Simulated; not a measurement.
# AlP (F-43m) under biaxial strain in the (001) plane, part 2 of 3

Aim: how do the optical modes of AlP (F-43m) shift and split under this strain?

DFT LDA, scalar-relativistic, plane waves, PAW; PAW set soft_1.

So far. Step 3 (Tight relaxation): The forces vanish by symmetry and the pressure is -0.004 GPa, within the tolerances set. The cell now holds 20.06 Å³/atom.

The database entry behind the starting cell differs from later determinations by our own check (0.1 to 0.3 % short, probably kX units), so it need not match the best structure at ambient conditions.

## 4. Zone-centre response at rest

The modes at rest are the reference of the series, and the response to a field gives the dielectric tensor and the Born charges.

input.yaml

```yaml
crystal:
  lattice:
    - [0.0, 2.7169490114, 2.7169490114]
    - [2.7169490114, 0.0, 2.7169490114]
    - [2.7169490114, 2.7169490114, 0.0]
  atoms:
    - { symbol: Al, position: [0.0, 0.0, 0.0] }
    - { symbol: P, position: [0.75, 0.75, 0.75] }
kpoints:
  mp_grid: { grid: [12, 12, 12] }
hamiltonian:
  xc: lda
  pseudopotentials: { kind: paw, paw: { folder: soft_1 }, xc_functional: pbe }
scf:
  occupations: { method: fixed }
output:
  eigenvalues: true
phonons:
  method: dfpt
  dielectric: true
  rigid_motions: translations
```

Run with:

```
> dft run input.yaml --threads 4 --pin off --max-ram 10240MiB --backend cpu --events-out ev --progress --plain --runs-dir out
```

Numbers of over 12 decimals in the logs are rounded to 6 here.

The program printed:

```text
[...]
Crystal: 2 atoms, lattice volume = 40.112 Å³
Basis set: ecut = 420 eV, 749 PW (Γ), exchange–correlation on 54×54×54 points (8 copies of the dense FFT grid, shifted against one another)
Bands: 8, of which v1, the nominal top of the filled ones, is band 4 counted from 1 (3 counted from 0)
Symmetry: 24 space group operations
k-points: 280 of 1728 (irreducible under 4 space group operations, time reversal used)
[...]
SCF iter   1: F=—  HF=-1240.425855 eV  |F-HF|=—  |Δ(HF+E_count)|=         —  Δρ=4.52e-2  dr2=1.07e0  ethr=3.10e-3  ⟨swp⟩=5.4  Hψ=16645  notcnv=0  defer=525
[...]
SCF iter   8: F=-1240.041252 eV  HF=-1240.041252 eV  |F-HF|=1.82e-12  |Δ(HF+E_count)|=  2.09e-10  Δρ=9.71e-8  dr2=4.31e-12  ethr=1.25e-12  ⟨swp⟩=10.4  Hψ=18842  notcnv=0
SCF 1 converged in 8 iterations: F = -1240.041252 eV  dr2 = 4.31e-12
[...]
NSCF: frozen V_eff on 1 k-points
DFPT response loops at Γ: preconditioner auto → none (the input reference at scf.mixing.eps_inf says where Resta's filter doesn't serve); β = 0.50; Broyden in place of MSR1
── the response to a field inside a basis, on 12×12×12 k-points: an SCF that follows is theirs, and a resumed run solves both again ──
Bands: 5, of which v1, the nominal top of the filled ones, is band 4 counted from 1 (3 counted from 0)
k-points: 182 of 1728 (irreducible under 6 space group operations, time reversal used)
[...]
Eigensolver: Dense (182 Hₖ)
SCF iter   1: F=—  HF=-1240.040891 eV  |F-HF|=—  |Δ(HF+E_count)|=         —  Δρ=4.47e-5  dr2=1.19e-7  ethr=1.00e-1
[...]
SCF iter   2: F=-1240.040891 eV  HF=-1240.040891 eV  |F-HF|=4.08e-8  |Δ(HF+E_count)|=   1.20e-7  Δρ=2.26e-5  dr2=3.02e-8  ethr=1.49e-9
SCF 1 converged in 2 iterations: F = -1240.040891 eV  dr2 = 3.02e-8
[...]
SCF converged after 8 iterations
Free energy (F): -1240.041252 eV
[...]
Internal energy: -1240.041252 eV  (E = F + TS)
E sigma→0 (E₀):  -1240.041252 eV
Fermi energy:    4.991892 eV
[...]
--- Band table (eV; the first three rows and the last of 280) ---
[...]
--- Phonons (Γ-DFPT): 2 representative perturbations + reference, on 280 of 1728 k-points (Σ response iterations 6) ---
  k mesh reduced under 4 symmetry operations, with k and −k counted as one. Each operation leaves every solved perturbation unchanged. A smaller set is not considered because the run solves the response to a homogeneous field
  ASR residual: 2.609e-5 → 0.000e0 eV/Å²; symmetrization residual: 4.440e-7 eV/Å²
  ASR residual per site (eV/Å²): 2.30e-5 2.61e-5
  Γ frequencies (cm⁻¹): 0.00 0.00 0.00 440.13 440.13 440.13
  ε∞ (high-frequency dielectric tensor):
        8.331647    -0.000000     0.000000
       -0.000000     8.331647     0.000000
        0.000000     0.000000     8.331647
  ε⁰ (static dielectric tensor: ions relaxed, cell fixed):
       10.491210     0.000000     0.000000
        0.000000    10.491210     0.000000
        0.000000     0.000000    10.491210
  ε⁰ − ε∞ (ionic part):
        2.159563     0.000000    -0.000000
        0.000000     2.159563    -0.000000
       -0.000000    -0.000000     2.159563
  softest optical mode at Γ: 440.13 cm⁻¹; the repairs (sum rule, projections) moved no ω² at Γ by more than (0.51 cm⁻¹)²
  Born effective charges Z* (e; rows j = field, columns β = displacement):
    site 0:
         2.21753    0.00000   -0.00000
         0.00000    2.21753    0.00000
        -0.00000    0.00000    2.21753
    site 1:
        -2.21753   -0.00000    0.00000
        -0.00000   -2.21753   -0.00000
         0.00000   -0.00000   -2.21753
  Z* charge neutrality: 3.842e-4 e pre-enforcement
  solved inside a basis spanned on kpoints, on 12×12×12 k-points, its susceptibility summed on 16×16×16: ε∞ is read to err by 2.3e-2, Z* by 7.4e-3 e (field_mesh: kpoints solves on kpoints); Z* is corrected for what the basis lacks
  optical modes at Γ without the LO–TO term, one row a degenerate level:
      ω (cm⁻¹)  modes    IR ((D/Å)²/amu)
        440.13      3            23.6024
  optical modes at Γ + LO–TO along q̂ = [1.0000, 0.0000, 0.0000]:
      ω (cm⁻¹)  modes    IR ((D/Å)²/amu)
        440.13      2            15.7349
        493.88      1             7.8675
  optical modes at Γ + LO–TO along q̂ = [0.0000, 1.0000, 0.0000]:
      ω (cm⁻¹)  modes    IR ((D/Å)²/amu)
        440.13      2            15.7349
        493.88      1             7.8675
  optical modes at Γ + LO–TO along q̂ = [0.0000, 0.0000, 1.0000]:
      ω (cm⁻¹)  modes    IR ((D/Å)²/amu)
        440.13      2            15.7349
        493.88      1             7.8675
```

Elapsed: 11 s, on 4 threads of Intel Xeon Platinum 8488C (Sapphire Rapids), shared host; peak memory 0.63 GiB.

In the SCF lines HF is the Harris–Foulkes energy and dr2 the Hartree energy of the density residual, in eV; the loop may stop once dr2 is under the threshold and the program's other checks hold. Hψ counts applications of the Hamiltonian.

This step gave:

```yaml
sum_rule_residual_before_enforcement: 2.61e-5 eV/Å²
miss_of_the_charge_sum_rule: 3.84e-4 e
estimated_error_of_the_dielectric_tensor: 0.02329
estimated_error_of_the_born_charges: 0.007389 e
point_group: -43m
highest_optical_mode_at_the_zone_centre_no_lo_to_term: 440.1 cm⁻¹
lowest_optical_zone_centre_mode: 440.1 cm⁻¹
mean_high_frequency_dielectric_constant: 8.332
largest_born_charge_third_of_the_trace: 2.217 e
mean_static_dielectric_constant: 10.49
top_of_the_zone_centre_spectrum_with_the_field: 493.9 cm⁻¹
```

Without the LO-TO term. Patterns of degenerate modes are one choice out of their space. The modes at Γ (shares of kinetic energy by element, %):

```csv
mode,frequency (cm⁻¹),symmetry,Al %,P %
1,0.0,acoustic,47,53
2,0.0,acoustic,47,53
3,0.0,acoustic,47,53
4,440.1,T2,53,47
5,440.1,T2,53,47
6,440.1,T2,53,47
```

Displacements in mode 4 (440.1 cm⁻¹), the largest set to 1:
```
Al1  1.00  0.00  0.00
P2  -0.87  0.00  0.00
```

Optical modes at the zone centre, without and with the macroscopic field of the longitudinal modes; each column is sorted by frequency, so a row need not hold one and the same mode. Modes with and without the field, by row:

```csv
rank among optical modes,no field (cm⁻¹),"q along (1, 0, 0) (cm⁻¹)"
1,440.1,440.1
2,440.1,440.1
3,440.1,493.9
```

Born charge (rows field, columns displacement) (e), principal values of the symmetric part by kind of site:

```csv
atom,atoms with these values,low,middle,high,mean
Al1,1,2.22,2.22,2.22,2.22
P2,1,-2.22,-2.22,-2.22,-2.22
```

In full for Al1:

```
2.22 0.00 0.00
0.00 2.22 0.00
0.00 0.00 2.22
```

High-frequency dielectric tensor:

```
8.33 0.00 0.00
0.00 8.33 0.00
0.00 0.00 8.33
```

Static dielectric tensor (ions relaxed, fixed cell):

```
10.49  0.00  0.00
 0.00 10.49  0.00
 0.00  0.00 10.49
```

Transverse modes. Lines of the infrared spectrum (strongest = 100):

```csv
position (cm⁻¹),label,relative intensity
440,T2,100
```

Before it was imposed, the acoustic sum rule was missed by 2.6e-5 eV/Å² and the charge sum rule by 3.8e-4 e. Small misses are needed for a sound result but don't prove that mesh and cutoff are converged. The lowest optical mode is real, 440 cm⁻¹.

## 5. Relaxation of a member: biaxial strain of +4 % in the (001) plane

The cell takes a biaxial strain of +4 % in the (001) plane. The strained lengths are held, while the rest of the cell and the atoms relax.

input.yaml, the sections that differ from step 4:

```yaml
crystal:
  lattice:
    - [0.0, 2.8256269718, 2.6286530531]
    - [2.8256269718, 0.0, 2.6286530531]
    - [2.8256269718, 2.8256269718, 0.0]
  atoms:
    - { symbol: Al, position: [0.0, 0.0, 0.0] }
    - { symbol: P, position: [0.75, 0.75, 0.75] }
  conventional_axes: [[-1, 1, 1], [1, -1, 1], [1, 1, -1]]
scf:
  occupations: { method: gaussian, width: 0.02 }
output:
  forces: true
  stress: true
  eigenvalues: true
relax:
  adjacent_minimum: "off"
  f_tol: 0.001
  max_steps: 60
  cell: { stress_tol: 0.01, fix: [a, b, gamma] }
# kpoints, hamiltonian: as in step 4
# phonons: removed
```

The program printed:

```text
[...]
Crystal: 2 atoms, lattice volume = 41.975 Å³
Basis set: ecut = 420 eV, 821 PW (Γ)
Bands: 8, of which v1, the nominal top of the filled ones, is band 4 counted from 1 (3 counted from 0)
Symmetry: 8 space group operations
[...]
k-points: 163 of 1728 (time reversal used)
[...]
P = ⅓ Tr σ = -3.0601 GPa (-30.601 kbar)
--- Band table (eV; the first three rows and the last of 163) ---
[...]
--- Relaxed structure (3 steps of the walk, 3 accepted, 1 SCFs on fresh bases) ---
[...]
cell:  # Å, volume = 41.4767 Å³
    - [0, 2.8256269718, 2.597434]
    - [2.8256269718, 0, 2.597434]
    - [2.8256269718, 2.8256269718, 0.0]
  atoms:
    - { symbol: Al, position: [0, 0, 0] }
    - { symbol: P, position: [0.750000, 0.750000, 0.750000] }
[key lines of the parts left out:]
SCF converged after 6 iterations
Free energy (F): -1239.993506 eV
Fermi energy:    5.414406 eV
```

The job ended after 6.7 s (4 threads; peak memory 0.47 GiB; 24 s of CPU time).

Step by step:

```csv
step,energy less that of the first step (eV),largest force component (eV/Å),pressure (GPa),volume (Å³)
1,0.0000,0.0000,-3.89,41.98
2,-0.0017,0.0000,-3.30,41.62
3,-0.0019,0.0000,-3.06,41.48
4*,-0.0018,0.0000,-3.06,41.48
```

Relaxation steps marked * repeat the geometry before them on a plane-wave basis chosen anew for their cell, so energy and pressure can jump there.

Forces are held to the 8 operations that the run works with; a distortion that breaks them can't arise in this run.

```csv
"conventional cell, symmetrised",before,after,change
a (Å),3.996,3.996,-0.0 %
b (Å),3.996,3.996,-0.0 %
c (Å),5.257,5.195,-1.2 %
volume (Å³/atom),20.99,20.74,-1.2 %
```

The relaxed structure:

```cif
data_structure
_symmetry_space_group_name_H-M 'P 1'
_symmetry_Int_Tables_number 1
_cell_length_a 3.8381
_cell_length_b 3.8381
_cell_length_c 3.9960
_cell_angle_alpha 58.629
_cell_angle_beta 58.629
_cell_angle_gamma 62.742
_cell_volume 41.48
loop_
_atom_site_label
_atom_site_type_symbol
_atom_site_fract_x
_atom_site_fract_y
_atom_site_fract_z
_atom_site_occupancy
Al1 Al 0.00000 0.00000 0.00000 1
P2 P 0.75000 0.75000 0.75000 1
```

Numbers from this step:

* pressure: -3.060 GPa
* gap on the k-mesh: 0.9974 eV
* volume per atom: 20.74 Å³

The forces vanish by symmetry.

## 6. Zone-centre modes of the member: biaxial strain of +4 % in the (001) plane

The zone-centre modes follow for biaxial strain of +4 % in the (001) plane, with the response to a field.

input.yaml, the sections that differ from step 5:

```yaml
crystal:
  lattice:
    - [0.0, 2.8256269718, 2.5974341139]
    - [2.8256269718, 0.0, 2.5974341139]
    - [2.8256269718, 2.8256269718, 0.0]
  atoms:
    - { symbol: Al, position: [0.0, 0.0, 0.0] }
    - { symbol: P, position: [0.75, 0.75, 0.75] }
scf:
  occupations: { method: fixed }
output:
  eigenvalues: true
phonons:
  method: dfpt
  dielectric: true
  rigid_motions: translations
# kpoints, hamiltonian: as in step 5
# relax: removed
```

The program printed:

```text
[...]
Crystal: 2 atoms, lattice volume = 41.477 Å³
Basis set: ecut = 420 eV, 821 PW (Γ), exchange–correlation on 54×54×54 points (8 copies of the dense FFT grid, shifted against one another)
Bands: 8, of which v1, the nominal top of the filled ones, is band 4 counted from 1 (3 counted from 0)
Symmetry: 8 space group operations
k-points: 868 of 1728 (irreducible under 1 space group operation, time reversal used)
[...]
SCF iter   1: F=—  HF=-1240.355653 eV  |F-HF|=—  |Δ(HF+E_count)|=         —  Δρ=4.34e-2  dr2=1.04e0  ethr=3.10e-3  ⟨swp⟩=5.4  Hψ=51454  notcnv=0  defer=1700
[...]
SCF iter   7: F=-1239.993506 eV  HF=-1239.993506 eV  |F-HF|=3.41e-12  |Δ(HF+E_count)|=   1.05e-8  Δρ=3.54e-7  dr2=4.14e-11  ethr=1.25e-12  ⟨swp⟩=11.1  Hψ=70870  notcnv=0
SCF 1 converged in 7 iterations: F = -1239.993506 eV  dr2 = 4.14e-11
[...]
Bands: 5, of which v1, the nominal top of the filled ones, is band 4 counted from 1 (3 counted from 0)
k-points: 468 of 1728 (irreducible under 2 space group operations, time reversal used)
[...]
Eigensolver: Dense (468 Hₖ)
SCF iter   1: F=—  HF=-1239.993171 eV  |F-HF|=—  |Δ(HF+E_count)|=         —  Δρ=4.10e-5  dr2=9.42e-8  ethr=1.00e-1
[...]
SCF iter   2: F=-1239.993171 eV  HF=-1239.993171 eV  |F-HF|=4.13e-8  |Δ(HF+E_count)|=   1.22e-7  Δρ=2.07e-5  dr2=2.40e-8  ethr=1.18e-9
SCF 1 converged in 2 iterations: F = -1239.993171 eV  dr2 = 2.40e-8
[...]
SCF converged after 7 iterations
Free energy (F): -1239.993506 eV
[...]
Internal energy: -1239.993506 eV  (E = F + TS)
E sigma→0 (E₀):  -1239.993506 eV
Fermi energy:    4.915700 eV
[...]
--- Band table (eV; the first three rows and the last of 868) ---
[...]
k mesh reduced under 1 symmetry operation, with k and −k counted as one. Each operation leaves every solved perturbation unchanged. A smaller set is not considered because the run solves the response to a homogeneous field
  ASR residual: 1.271e-4 → 0.000e0 eV/Å²; symmetrization residual: 5.640e-7 eV/Å²
  ASR residual per site (eV/Å²): 1.02e-4 1.27e-4
  Γ frequencies (cm⁻¹): 0.00 0.00 0.00 411.58 421.53 421.53
  ε∞ (high-frequency dielectric tensor):
        8.676225    -0.000000     0.000000
       -0.000000     8.676225     0.000000
        0.000000     0.000000     8.244426
  ε⁰ (static dielectric tensor: ions relaxed, cell fixed):
       11.272959    -0.000000     0.000000
       -0.000000    11.272959     0.000000
        0.000000     0.000000    10.287700
  ε⁰ − ε∞ (ionic part):
        2.596734     0.000000     0.000000
        0.000000     2.596734     0.000000
        0.000000     0.000000     2.043274
[...]
Born effective charges Z* (e; rows j = field, columns β = displacement):
    site 0:
         2.36819    0.00000    0.00000
         0.00000    2.36819    0.00000
         0.00000    0.00000    2.05111
    site 1:
        -2.36819    0.00000   -0.00000
         0.00000   -2.36819   -0.00000
         0.00000   -0.00000   -2.05111
  Z* charge neutrality: 4.757e-4 e pre-enforcement
[...]
optical modes at Γ without the LO–TO term, one row a degenerate level:
      ω (cm⁻¹)  modes    IR ((D/Å)²/amu)
        411.58      1             6.7309
        421.53      2            17.9455
  optical modes at Γ + LO–TO along q̂ = [1.0000, 0.0000, 0.0000]:
      ω (cm⁻¹)  modes    IR ((D/Å)²/amu)
        411.58      1             6.7309
        421.53      1             8.9728
        480.49      1             8.9728
  optical modes at Γ + LO–TO along q̂ = [0.0000, 1.0000, 0.0000]:
      ω (cm⁻¹)  modes    IR ((D/Å)²/amu)
        411.58      1             6.7309
        421.53      1             8.9728
        480.49      1             8.9728
  optical modes at Γ + LO–TO along q̂ = [0.0000, 0.0000, 1.0000]:
      ω (cm⁻¹)  modes    IR ((D/Å)²/amu)
        421.53      2            17.9455
        459.76      1             6.7309
```

Elapsed: 37 s, on 4 threads; peak memory 1.2 GiB.

This step gave:

```
sum-rule residual before enforcement                    : 1.27e-4 eV/Å²
miss of the charge sum rule                             : 4.76e-4 e
estimated error of the dielectric tensor                : 0.02446
estimated error of the Born charges                     : 0.007858 e
point group                                             : -42m
highest optical mode at the zone centre (no LO-TO term) : 421.5 cm⁻¹
lowest optical zone-centre mode                         : 411.6 cm⁻¹
mean high-frequency dielectric constant                 : 8.532
largest Born charge (third of the trace)                : 2.262 e
mean static dielectric constant                         : 10.94
top of the zone-centre spectrum with the field          : 480.5 cm⁻¹
```

Without the LO-TO term. Patterns of degenerate modes are one choice out of their space. The modes at Γ (shares of kinetic energy by element, %):

```csv
mode,frequency (cm⁻¹),symmetry,Al %,P %
1,0.0,acoustic,47,53
2,0.0,acoustic,47,53
3,0.0,acoustic,47,53
4,411.6,B2,53,47
5,421.5,E,53,47
6,421.5,E,53,47
```

Transverse modes. Lines of the infrared spectrum (strongest = 100):

```csv
position (cm⁻¹),label,relative intensity
412,B2,38
422,E,100
```

Without the LO-TO term the lowest optical mode is real, 412 cm⁻¹, and the highest lies at 421.5 cm⁻¹.

Between step 4 and this run (strain 4 %) the value for the mean high-frequency dielectric constant moves from 8.33 to 8.53 (+2 %).

## 7. Relaxation of a member: biaxial strain of -4 % in the (001) plane

The cell takes a biaxial strain of -4 % in the (001) plane. The strained lengths are held, while the rest of the cell and the atoms relax.

input.yaml, the sections that differ from step 6:

```yaml
crystal:
  lattice:
    - [0.0, 2.608271051, 2.7983922978]
    - [2.608271051, 0.0, 2.7983922978]
    - [2.608271051, 2.608271051, 0.0]
  atoms:
    - { symbol: Al, position: [0.0, 0.0, 0.0] }
    - { symbol: P, position: [0.75, 0.75, 0.75] }
  conventional_axes: [[-1, 1, 1], [1, -1, 1], [1, 1, -1]]
scf:
  occupations: { method: gaussian, width: 0.02 }
output:
  forces: true
  stress: true
  eigenvalues: true
relax:
  adjacent_minimum: "off"
  f_tol: 0.001
  max_steps: 60
  cell: { stress_tol: 0.01, fix: [a, b, gamma] }
# kpoints, hamiltonian: as in step 6
# phonons: removed
```

The program printed:

```text
[...]
Crystal: 2 atoms, lattice volume = 38.075 Å³
Basis set: ecut = 420 eV, 757 PW (Γ)
Bands: 8, of which v1, the nominal top of the filled ones, is band 4 counted from 1 (3 counted from 0)
Symmetry: 8 space group operations
[...]
k-points: 163 of 1728 (time reversal used)
[...]
P = ⅓ Tr σ = 3.9331 GPa (39.331 kbar)
--- Band table (eV; the first three rows and the last of 163) ---
[...]
--- Relaxed structure (3 steps of the walk, 3 accepted, 1 SCFs on fresh bases) ---
[...]
cell:  # Å, volume = 38.4297 Å³
    - [0, 2.608271051, 2.824438]
    - [2.608271051, 0, 2.824438]
    - [2.608271051, 2.608271051, 0]
  atoms:
    - { symbol: Al, position: [0, 0, 0] }
    - { symbol: P, position: [0.75, 0.75, 0.75] }
[key lines of the parts left out:]
SCF converged after 5 iterations
Free energy (F): -1239.984744 eV
Fermi energy:    6.105058 eV
```

It took 5.5 s on 4 threads; peak memory 0.46 GiB.

Relaxation path:

```csv
step,energy less that of the first step (eV),largest force component (eV/Å),pressure (GPa),volume (Å³)
1,0.0000,0.0000,4.99,38.08
2,-0.0017,0.0000,4.16,38.35
3,-0.0018,0.0000,3.93,38.43
4*,-0.0018,0.0000,3.93,38.43
```

Relaxation steps marked * repeat the geometry before them on a plane-wave basis chosen anew for their cell, so energy and pressure can jump there.

The run keeps the 8 symmetry operations that it works with, so distortions that break them were not tested.

```csv
"conventional cell, symmetrised",before,after,change
a (Å),3.689,3.689,+0.0 %
b (Å),3.689,3.689,+0.0 %
c (Å),5.597,5.649,+0.9 %
volume (Å³/atom),19.04,19.21,+0.9 %
```

Final coordinates:

```xyz
2
Lattice="0.0000 2.6083 2.8244 2.6083 0.0000 2.8244 2.6083 2.6083 0.0000" Properties=species:S:1:pos:R:3 pbc="T T T"
Al    0.0000    0.0000    0.0000
P     3.9124    3.9124    4.2367
```

Numbers from this step:

- pressure: 3.933 GPa
- gap on the k-mesh: 1.050 eV
- volume per atom: 19.21 Å³

The forces vanish by symmetry.

The cell grew by 0.9 % in volume.

(Continued in part 3 of 3.)

[Logs are printed without paths, hosts, clocks, repeated set-up lines and the standing remarks that a program may print on its own settings, such as how far it seeks lower states.]

[Hosts, paths, dates, database ids (printed as entryN), source tags and the programs' standing remarks are cut or masked in the printed files.]
